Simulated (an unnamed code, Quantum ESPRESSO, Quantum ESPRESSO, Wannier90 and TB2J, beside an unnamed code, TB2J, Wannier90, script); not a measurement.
## TB2J couplings of FeCo3 against the force theorem without a model

Aim: the exchange couplings of FeCo3 from a Wannier model by TB2J, checked against a sum over the plane-wave states themselves.

Program: Quantum ESPRESSO, Wannier90 and TB2J, beside the unnamed code. Level of theory: PBE, plane waves, collinear spins. Results are calculated unless marked as measured.

This account leaves out most program logs.

In doubt: couplings from runs with rigid moments are approximate, which bears on exchange couplings and what follows from them.

### 1. The starting structure

Symmetry: P4/mmm, No. 123, tetragonal system. Conventional cell: a = 2.466 Å, b = 2.466 Å, c = 7.063 Å, α = 90.00°, β = 90.00°, γ = 90.00°. Nearest to Fe lie 4 Fe at 2.47 Å and 8 Co at 2.50 Å. Nearest to Co lie 8 Co at 2.46 to 2.47 Å and 4 Fe at 2.50 Å. Nearest to Co lie 12 Co at 2.46 to 2.47 Å. Farther neighbours are not listed.

The cell is taken from the Materials Project. The cell comes from a database of computed structures and need not be a phase that has been made.

### 2. Self-consistent run

Isotropic couplings come from the two spin channels of a collinear state, so this run has no spin–orbit coupling. It also sets the energy scale for the windows.

Starting order: parallel moments.

File scf.in:

```
&control
  calculation = 'scf', prefix = 'w', outdir = './tmp', pseudo_dir = './pseudo'
/
&system
  ibrav = 0, nat = 4, ntyp = 2
  ecutwfc = 72
  occupations = 'smearing', smearing = 'mp', degauss = 0.009996
  nbnd = 55
  nspin = 2
  starting_magnetization(1) = 0.262
  starting_magnetization(2) = 0.176
/
&electrons
  conv_thr = 1e-09, mixing_beta = 0.4, mixing_mode = 'local-TF', electron_maxstep = 100
/
CELL_PARAMETERS angstrom
 2.46601000 0.00000000 0.00000000
 0.00000000 2.46601000 0.00000000
 0.00000000 0.00000000 7.06345900
ATOMIC_SPECIES
 Fe 1.0 Fe.upf
 Co 1.0 Co.upf
ATOMIC_POSITIONS crystal
 Fe 0.00000000 0.00000000 0.00000000
 Co 0.50000000 0.50000000 0.74540400
 Co 0.00000000 0.00000000 0.50000000
 Co 0.50000000 0.50000000 0.25459600
K_POINTS automatic
 7 7 3 0 0 0
```

Launch:

```bash
> OMP_NUM_THREADS=1 mpirun -n 4 pw.x -nk 4 -in scf.in > scf.out
```

Read from the output:

- Fermi energy: 19.67 eV
- magnetization: 7.23 μB
- absolute magnetization: 7.83 μB

Spin moment in the sphere by atom:

```tsv
atom	spin moment in the sphere (μB)
Fe1	2.53
Co2	1.63
Co3	1.72
Co4	1.63
```

The run ends ferromagnetic, in the typed pattern.

### 3. Non-self-consistent run

This interface needs every point of a uniform mesh, without symmetry, and many empty states for the outer window.

File nscf.in:

```
&control
  calculation = 'nscf', prefix = 'w', outdir = './tmp', pseudo_dir = './pseudo', verbosity = 'low'
/
&system
  ibrav = 0, nat = 4, ntyp = 2
  ecutwfc = 72
  occupations = 'smearing', smearing = 'mp', degauss = 0.009996
  nbnd = 90
  nspin = 2
  starting_magnetization(1) = 0.262
  starting_magnetization(2) = 0.176
  nosym = .true., noinv = .true.
/
&electrons
  conv_thr = 1e-09, mixing_beta = 0.4, mixing_mode = 'local-TF', electron_maxstep = 100, diago_full_acc = .true.
/
CELL_PARAMETERS angstrom
 2.46601000 0.00000000 0.00000000
 0.00000000 2.46601000 0.00000000
 0.00000000 0.00000000 7.06345900
ATOMIC_SPECIES
 Fe 1.0 Fe.upf
 Co 1.0 Co.upf
ATOMIC_POSITIONS crystal
 Fe 0.00000000 0.00000000 0.00000000
 Co 0.50000000 0.50000000 0.74540400
 Co 0.00000000 0.00000000 0.50000000
 Co 0.50000000 0.50000000 0.25459600
K_POINTS crystal
75
 0.0000000000 0.0000000000 0.0000000000 0.01333333
 0.0000000000 0.0000000000 0.3333333333 0.01333333
 0.0000000000 0.0000000000 0.6666666667 0.01333333
 ... (the rest of the uniform mesh)
```

Launch:

```bash
> OMP_NUM_THREADS=1 mpirun -n 4 pw.x -nk 4 -in nscf.in > nscf.out
```

### 4. The interface to Wannier90, spin up

Overlaps and projections are written for Wannier90; the same call with spin_component = 'down' serves the other channel.

File pw2wan.in:

```
&inputpp
  outdir = './tmp', prefix = 'w', seedname = 'w_up'
  write_mmn = .true., write_amn = .true., spin_component = 'up'
/
```

Launch:

```bash
> OMP_NUM_THREADS=1 mpirun -n 4 pw2wannier90.x -in pw2wan.in > pw2wannier90_up.out
```

### 5. Wannier90, spin up

Wannier90 first disentangles the subspace, then fixes the gauge.

File w_up.win:

```
num_wann = 36
num_bands = 74
exclude_bands = 1-16
dis_win_max = 74.56
dis_froz_max = 21.67
dis_num_iter = 200
dis_conv_tol = 1e-7
dis_mix_ratio = 0.8
num_iter = 100
conv_tol = 1e-6
conv_window = 4
num_print_cycles = 50
guiding_centres = true
write_hr = true
write_xyz = true
begin projections
f=0.000000,0.000000,0.000000:s;p;d
f=0.500000,0.500000,0.745404:s;p;d
f=0.000000,0.000000,0.500000:s;p;d
f=0.500000,0.500000,0.254596:s;p;d
end projections
begin unit_cell_cart
ang
 2.46601000 0.00000000 0.00000000
 0.00000000 2.46601000 0.00000000
 0.00000000 0.00000000 7.06345900
end unit_cell_cart
begin atoms_frac
Fe 0.00000000 0.00000000 0.00000000
Co 0.50000000 0.50000000 0.74540400
Co 0.00000000 0.00000000 0.50000000
Co 0.50000000 0.50000000 0.25459600
end atoms_frac
mp_grid = 5 5 3
begin kpoints
 0.0000000000 0.0000000000 0.0000000000
 0.0000000000 0.0000000000 0.3333333333
 0.0000000000 0.0000000000 0.6666666667
 ... (the rest of the uniform mesh)
end kpoints
```

Launch:

```bash
> OMP_NUM_THREADS=1 mpirun -n 4 wannier90.x w_up > wannier90_up.out
```

Numbers from this step:

| Property | Result |
| --- | --- |
| gauge-invariant spread | 18.18 Å² |
| diagonal spread | 0.01413 Å² |
| off-diagonal spread | 8.403 Å² |
| total spread | 26.60 Å² |

Interpolated by postw90 (geninterp) along a path through the zone, the model misses the run's bands near the Fermi energy by 38 meV r.m.s. (324 meV at most).

### 6. Subspace and localisation, spin down

w_dn.win is the same file as w_up.win; the overlaps are those of the other spin channel.

Launch:

```bash
> OMP_NUM_THREADS=1 mpirun -n 4 wannier90.x w_dn > wannier90_dn.out
```

This step gave:

| Item | Value |
| --- | --- |
| gauge-invariant spread | 18.67 Å² |
| diagonal spread | 0.006819 Å² |
| off-diagonal spread | 10.25 Å² |
| total spread | 28.93 Å² |

Interpolated by postw90 (geninterp) along a path through the zone, the model misses the run's bands near the Fermi energy by 18 meV r.m.s. (108 meV at most).

### 7. Couplings by TB2J, mesh 7×7×3

TB2J builds Green's functions from the two spin models and rotates the on-site exchange splitting of each magnetic atom.

Launch:

```bash
> OMP_NUM_THREADS=1 wann2J.py --posfile POSCAR --efermi 19.6678 --kmesh 7 7 3 --elements Co Fe --prefix_up w_up --prefix_down w_dn --emin -10.3 --nz 60 --rcut 8 --np 1 --output_path TB2J_results > tb2j.out
```

exchange.out, its first lines:

```text
==========================================================================================
Information:
Exchange parameters generated by TB2J 0.9.22
 Input from collinear Wannier90 data.
 Tight binding data from ./.
 Prefix of wannier function files:w_up and w_dn.
Warning: Please check if the noise level of Wannier function Hamiltonian to make sure it is much smaller than the exchange values.

Wannier90 WS interpolation: global ndegen Wigner-Seitz weights (scheme 1).

==========================================================================================
Cell (Angstrom):
2.46601000  0.00000000  0.00000000
0.00000000  2.46601000  0.00000000
0.00000000  0.00000000  7.06345900

==========================================================================================
Atoms:
(Note: charge and magmoms only count the wannier functions.)
Atom number        x             y             z       w_charge  w_magmom
Fe1             0.00000000    0.00000000    0.00000000    7.9178    2.5146
Co1             1.23300500    1.23300500    5.26513059    9.0385    1.5457
Co2             0.00000000    0.00000000    3.53172950    9.0028    1.6300
Co3             1.23300500    1.23300500    1.79832841    9.0354    1.5432
Total                                                    34.9945    7.2336

==========================================================================================
Orbitals used in decomposition:
The name of the orbitals for the decomposition:
Fe1 : ['orb_1', 'orb_2', 'orb_3', 'orb_4', 'orb_5', 'orb_6', 'orb_7', 'orb_8', 'orb_9']
Co1 : ['orb_1', 'orb_2', 'orb_3', 'orb_4', 'orb_5', 'orb_6', 'orb_7', 'orb_8', 'orb_9']
Co2 : ['orb_1', 'orb_2', 'orb_3', 'orb_4', 'orb_5', 'orb_6', 'orb_7', 'orb_8', 'orb_9']
Co3 : ['orb_1', 'orb_2', 'orb_3', 'orb_4', 'orb_5', 'orb_6', 'orb_7', 'orb_8', 'orb_9']

==========================================================================================
Exchange:
    i      j          R        J_iso(meV)          vector          distance(A)
----------------------------------------------------------------------------------------
   Co2   Co1   ( -1,  -1,   0) 16.4302   (-1.233, -1.233,  1.733)  2.459
J_iso: 16.4302
Combined J tensor (meV) [J = Jiso*I + DMI_antisymmetric + Jani_symmetric]:
[[16.43  0.    0.  ]
 [ 0.   16.43  0.  ]
 [ 0.    0.   16.43]]
----------------------------------------------------------------------------------------
   Co2   Co3   ( -1,  -1,   0)  9.8552   (-1.233, -1.233, -1.733)  2.459
J_iso:  9.8552
Combined J tensor (meV) [J = Jiso*I + DMI_antisymmetric + Jani_symmetric]:
[[9.855 0.    0.   ]
 [0.    9.855 0.   ]
 [0.    0.    9.855]]
----------------------------------------------------------------------------------------
   Co2   Co1   ( -1,   0,   0) 15.9287   (-1.233,  1.233,  1.733)  2.459
J_iso: 15.9287
Combined J tensor (meV) [J = Jiso*I + DMI_antisymmetric + Jani_symmetric]:
[[15.929  0.     0.   ]
 [ 0.    15.929  0.   ]
 [ 0.     0.    15.929]]
----------------------------------------------------------------------------------------
   Co2   Co3   ( -1,   0,   0)  9.3115   (-1.233,  1.233, -1.733)  2.459
```

### 8. Couplings by TB2J, mesh 9×9×3

A finer mesh tests the convergence of the sums.

Launch:

```bash
> OMP_NUM_THREADS=1 wann2J.py --posfile POSCAR --efermi 19.6678 --kmesh 9 9 3 --elements Co Fe --prefix_up w_up --prefix_down w_dn --emin -10.3 --nz 60 --rcut 8 --np 1 --output_path TB2J_results > tb2j.out
```

From the coarser to the finer mesh the mean of the nearest shell goes from 13.3 to 12.8 meV.

### 9. The force theorem without a model

The same theorem can be summed over the plane-wave states with the whole exchange field, which needs no model and serves as the reference.

File input.yaml:

```yaml
crystal:
  lattice:
    - [2.46601, 0.0, 0.0]
    - [0.0, 2.46601, 0.0]
    - [0.0, 0.0, 7.063459]
  atoms:
    - { symbol: Fe, position: [0.0, 0.0, 0.0], spin: 2.8 }
    - { symbol: Co, position: [0.5, 0.5, 0.745404], spin: 2.0 }
    - { symbol: Co, position: [0.0, 0.0, 0.5], spin: 2.0 }
    - { symbol: Co, position: [0.5, 0.5, 0.254596], spin: 2.0 }
magnetization:
  spin_polarized: true
kpoints:
  mp_grid: { grid: [7, 7, 3] }
scf:
  occupations: { method: fermi_dirac, width: 0.1 }
  max_iter: 120
hamiltonian:
  xc: pbe
output:
  eigenstates:
    nscf_kmesh: { grid: [10, 10, 4] }
    top_band: c100
    exchange_couplings: { magnetic: [{ species: Co }, { species: Fe }], moments: rigid }
```

Launch:

```bash
> dft run input.yaml --threads 4 --pin off --max-ram 8192MiB --backend cpu --events-out ev --progress --plain --runs-dir out
```

Elapsed: 19 s, on 4 threads; peak memory 0.73 GiB; 68 s of CPU time.

Both sets by shell (meV; means, or a range where the pairs of a shell differ clearly):

```tsv
pair	distance (Å)	pairs	TB2J	without a model
Co-Co	2.459	16	9.11 to 16.8	15.4
Co-Co	2.466	12	7.33 to 11.9	15.0
Fe-Fe	2.466	4	-13.9 to 5.60	7.91
Co-Fe	2.505	16	7.81 to 16.3	12.2
Co-Co	3.467	2	1.76	2.05
Co-Co	3.487	12	1.41 to 2.20	1.73 to 2.01
Fe-Fe	3.487	4	7.91 to 8.87	6.37
Co-Fe	3.532	4	-1.55 to 0.698	4.15
```

### 10. Outcome

| Property | Result |
| --- | --- |
| J of Co-Co at 2.459 Å, TB2J (E = −Σ J e·e, ordered pairs) | 9.11 to 16.8 meV |
| J of Co-Co at 2.459 Å, without a model | 15.4 meV |
| r.m.s. difference over the listed pairs | 44 % of the reference |

**Reading.** For the strongest shell of the reference, Co-Co at 2.459 Å, TB2J gives 9.11 to 16.8 meV and the sum without a model 15.4 meV; over all listed pairs the two differ by 44 % of the reference (r.m.s.). Bonds that the symmetry of this state makes equal differ in TB2J by up to 116 % of its largest coupling, so the Wannier model or TB2J's handling of it breaks the symmetry, and the couplings can't be used. TB2J takes the on-site part of the exchange splitting and leaves out spin-dependent hoppings, so its couplings hang on the Wannier functions; known faults of TB2J with misplaced Wannier centres can add to a miss. The reference is free of that choice, but its convergence in the mesh wasn't tested. Potentials (norm-conserving and PAW), meshes and smearings (0.136 and 0.1 eV) differ too, and the largest site moments are 2.53 and 2.35 μB. Both rotate rigid moments at a frozen potential, which can miss size and sign. The typed state was kept; it was not shown to be the lowest, and a real sample may order otherwise.

[Logs and program files are shortened in this print: banners, set-up blocks, solver, clock and traceback lines can be left out without a mark of their own.]

[Logs are printed without paths, hosts, clocks, repeated set-up lines and the standing remarks that a program may print on its own settings, such as how far it seeks lower states.]

[Hosts, paths, dates, database ids (printed as entryN), source tags and the programs' standing remarks are cut or masked in the printed files.]

[Where a cell is said to come from a database of computed structures, the database is the Materials Project.]

[Lattice constants of own cells that a recipe calls measured were typed without a cited source.]

[This study's Quantum ESPRESSO runs used version 7.5.]
